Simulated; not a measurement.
# Formation energy and levels of the complex V_C-Se_C in CaC2 (C2/m), part 2 of 2

Aim: at which Fermi levels does V_C-Se_C in CaC2 (C2/m) change its charge? The model is a cell of 54 host atoms with 1 site emptied and Se put on another atom's site.

Place-levels on LDA runs: charge-transition levels and formation energies with image-charge correction and potential alignment at the atomic sites.

So far. Step 3 (Placing the levels, LDA): Under LDA the gap is 1.93 eV, (+1/0) 0.00 (with band filling), (0/−1) 1.98 (outside the gap) (with band filling) eV.

## 4. Effect of the sampling

The relaxations' own energies give the levels at their sampling, for comparison.

File levels.relax_mesh.yaml:

```yaml
host:
  run: host.relax.run
states: [qm1_M1.relax.run, q0.relax.run, q0_M2.relax.run, qp1_M1.relax.run]
chemical_potentials:
  C:
    energy: -242.992617
    dataset: <sha256 of the dataset>
  Se:
    energy: -5383.259078
    dataset: <sha256 of the dataset>
```

Started as:

```bash
dft place-levels levels.relax_mesh.yaml -- --threads 4 --pin off --max-ram 6594MiB
```

Numbers of over 12 decimals in the logs are rounded to 6 here.

The program printed:

```text
(+1/0) 0.074 eV above the valence edge, 1.853 eV under the conduction edge
[...]
formation energy of charge +1: -4.275 eV with the Fermi level at the valence edge
formation energy of charge 0: -4.202 eV with the Fermi level at the valence edge
formation energy of charge -1: -2.231 eV with the Fermi level at the valence edge
[...]
[... the lines on each state left out ...]
```

Wall time 4 s (4 threads of Intel Xeon 6975P-C (Granite Rapids), shared host).

Levels between neighbouring charges, in eV above the valence top:

```csv
,gap (eV),(+1/0),(0/−1)
the zone centre alone,1.93,0.07,1.97
a 2×2×2 shifted mesh,1.93,0.00,1.98
```

Going from the zone centre alone to a 2×2×2 shifted mesh moves formation energies against the elements by up to 0.08 eV; band-filling terms, which differ between samplings, are in these energies.

## 5. Placing the levels, r2SCAN

r2SCAN on the same structure is run to see how far the result rests on the functional, though not on the errors that semilocal functionals share; the sampling changes too, to the zone centre alone, so differences hold both changes.

File qm1_M1.r2scan/input.yaml:

```yaml
crystal:
  checkpoint: "../qm1_M1.relax.run"
  host: checkpoint
total_charge: -1
basis:
  ecutwfc: 500
  xc_grid: 2
hamiltonian:
  xc: r2scan
kpoints:
  mp_grid: { grid: [1, 1, 1] }
magnetization:
  spin_polarized: true
  initial_magnetization: 1
  spin_locking: { lock_magnetization: hard }
scf:
  occupations: { method: fermi_dirac, width: 0.01 }
  max_iter: 100
output:
  forces: true
  eigenvalues: true
  charged_corrections:
    epsilon: [[4.48, 0.0, -0.06], [0.0, 3.83, 0.0], [-0.06, 0.0, 4.37]]
    static_epsilon: [[8.66, 0.0, 0.68], [0.0, 8.77, 0.0], [0.68, 0.0, 9.36]]
    defect_position: [0.333333, 0.666667, 0.5]
checkpoint:
  write: "../qm1_M1.r2scan.run"
  compress: false
  write_wavefunctions: false
  write_every: 100000
```

It took 22 s on 4 threads; peak memory 2 GiB; 81 s of CPU time.

File levels.r2scan.yaml:

```yaml
host:
  run: host.r2scan.run
states: [qm1_M1.r2scan.run, q0.r2scan.run, q0_M2.r2scan.run, qp1_M1.r2scan.run]
geometry_from:
  qm1_M1.r2scan.run: qm1_M1.relax.run
  q0.r2scan.run: q0.relax.run
  q0_M2.r2scan.run: q0_M2.relax.run
  qp1_M1.r2scan.run: qp1_M1.relax.run
  host.r2scan.run: host.relax.run
chemical_potentials:
  C:
    energy: -251.555749
    dataset: <sha256 of the dataset>
  Se:
    energy: -5478.126621
    dataset: <sha256 of the dataset>
```

Started as:

```bash
dft place-levels levels.r2scan.yaml -- --threads 4 --pin off --max-ram 6594MiB
```

The program printed:

```text
(+1/0) 0.177 eV above the valence edge, 2.261 eV under the conduction edge
[...]
formation energy of charge +1: -3.781 eV with the Fermi level at the valence edge
formation energy of charge 0: -3.605 eV with the Fermi level at the valence edge
formation energy of charge -1: -1.080 eV with the Fermi level at the valence edge
  edges by r2scan, gap 2.438 eV; the host is sampled to repeats of 7.27 Å
[... the lines on each state left out ...]
```

Elapsed: 0.18 s, on 4 threads.

Under r2SCAN the gap is 2.44 eV, (+1/0) 0.18, (0/−1) 2.52 (outside the gap) (with band filling) eV.

## 6. A changed set-up

In this try the input is made faulty on purpose, to show what that does.

Another version of the file is tried.

levels.try0.yaml is levels.point.yaml with these lines changed:

```diff
+defect_position:
+  qm1_M1.point.run: [0.4533, 0.7867, 0.62]
+  qp1_M1.point.run: [0.5833, 0.9167, 0.75]
```

Started as:

```bash
dft place-levels levels.try0.yaml -- --threads 4 --pin off --max-ram 6594MiB
```

The program printed:

```text
Error: states: the alignment at the far atoms does not stand for every charged run (states[3] (qp1_M1.point.run): no potential alignment: what the cell's atoms and the host's sites leave over but for strayed atoms and the sites that these left (strays [...]
```

Wall time 0.2 s (4 threads of Intel Xeon 6975P-C (Granite Rapids), shared host).

The change: the charge placed away from the defect.

The command refused this file.

## 7. Cost and result

Levels between neighbouring charges, in eV above each run's own valence top:

```csv
,gap (eV),(+1/0),(0/−1),CPU time a state at this stage (restarts are quicker than cold starts)
"LDA, 2×2×2 shifted mesh",1.93,0.00,1.98,3.8 min
"r2SCAN on LDA structures, zone centre alone",2.44,0.18,2.52,68 s
```

## 8. Summary of results

```json
{
 "gap of the host": "1.93 eV (LDA)",
 "level (plus 1/0)": "0.00 eV above the valence top (-0.03 eV above the valence top without the band-filling term)",
 "level (0/minus 1)": "1.98 eV above the valence top, past the conduction bottom (2.62 eV above the valence top without the band-filling term)",
 "lowest of the charges placed, just above the valence top (0.02 eV)": "0",
 "lowest of the charges placed, just below the conduction bottom (0.02 eV)": "0",
 "lowest formation energy at mid-gap of the charges run, elemental references": "-4.19 eV"
}
```

What this shows: Of the charges placed (−1, 0 and +1), 0 is the lowest from 0.02 eV above the valence top to 0.02 eV below the conduction bottom, a gap of 1.93 eV. States placed: +1 at 1 μB; 0 at 0 μB and 2 μB; −1 at 1 μB. Other spin states or structures, where not listed, weren't placed. The program finds carriers beyond a band edge of the host and adds a band-filling term at charge −1 (-0.65 eV) and +1 (-0.03 eV); steps to such a charge show no bound level, and a defect level inside a band would be read the same way. Se is taken at its element; compounds, which aren't counted here, bound the chemical potentials and would shift these formation energies. The lowest formation energy (elemental references) is negative across the gap, so the defect would form by itself: these chemical potentials lie beyond what competing compounds allow, or the host is unstable against it. Going from the zone centre alone to a 2×2×2 shifted mesh moves formation energies against the elements by up to 0.08 eV; band-filling terms, which differ between samplings, are in these energies. The program doubts the alignment of potentials for at least one state, a sign that the cell is small. Limits: the images are only 7.3 Å apart; LDA makes the gap too small and tends to spread out bound carriers; force components of up to 0.44 eV/Å remain in a run at the final settings.

[Logs are printed without paths, hosts, clocks, repeated set-up lines and the standing remarks that a program may print on its own settings, such as how far it seeks lower states.]

[Hosts, paths, dates, database ids (printed as entryN), source tags and the programs' standing remarks are cut or masked in the printed files.]

[Where a table of states has a column of steps, it counts the stored structures, which are thinned; the runs took as many ionic steps or more.]

[A defect's name tells the site on which it was built; relaxed atoms can leave that site.]

[For some hosts the program warned that the k-mesh of the response run may be too coarse for force constants and the static dielectric constant; such warnings are not shown here.]
